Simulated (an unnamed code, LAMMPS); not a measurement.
# Settings and their price: liquid ZrO2 at 3073 K (126 atoms)

Density of this cell: 4.64 g/cm³. The cell holds 126 atoms: 84 O and 42 Zr. Its edges and angles: a = 12.282 Å, b = 12.282 Å, c = 12.282 Å, α = 90.0°, β = 90.0°, γ = 90.0°. 126 atoms (84 O, 42 Zr) placed at random at 4.46 g/cm³, melted at 4500 K for 20 ps at fixed volume with the Morse and Coulomb pair potential with partial charges (Pedone, Malavasi, Menziani, Cormack and Segre, J. Phys. Chem. B 110, 11780 (2006)). Snapshot at the end of a hold of 20 ps at 3073 K and zero pressure.

Geometry: as in the input.

Reference run: Kohn-Sham DFT, PBE, PAW (set soft_2), plane waves (unnamed code), cutoff 420 eV, Γ point, gaussian smearing of 0.025 eV.

* r.m.s. force component: 1.488 eV/Å
* pressure: -6.772 GPa
* gap (highest filled to lowest empty level): 1.259 eV
* SCF cycles: 12
* time: 39 s on 8 threads of Arm Neoverse V1, shared host

Variants, in no order:
A. functional revPBE
B. own harder PAW set (930 eV)
C. functional BLYP
D. k-mesh 2×2×2

Q: Order the variants from the smallest to the largest r.m.s. change of the forces.

B, D, A, C.

```
                       variant  Δ force, r.m.s. (meV/Å)  share of r.m.s. force (%)
B. own harder PAW set (930 eV)                     2.32                      0.156
               D. k-mesh 2×2×2                     7.49                      0.503
          A. functional revPBE                     34.0                       2.28
            C. functional BLYP                      100                       6.75
```

[Logs are printed without paths, hosts, clocks, repeated set-up lines and the standing remarks that a program may print on its own settings, such as how far it seeks lower states.]

[Hosts, paths, dates, database ids (printed as entryN), source tags and the programs' standing remarks are cut or masked in the printed files.]
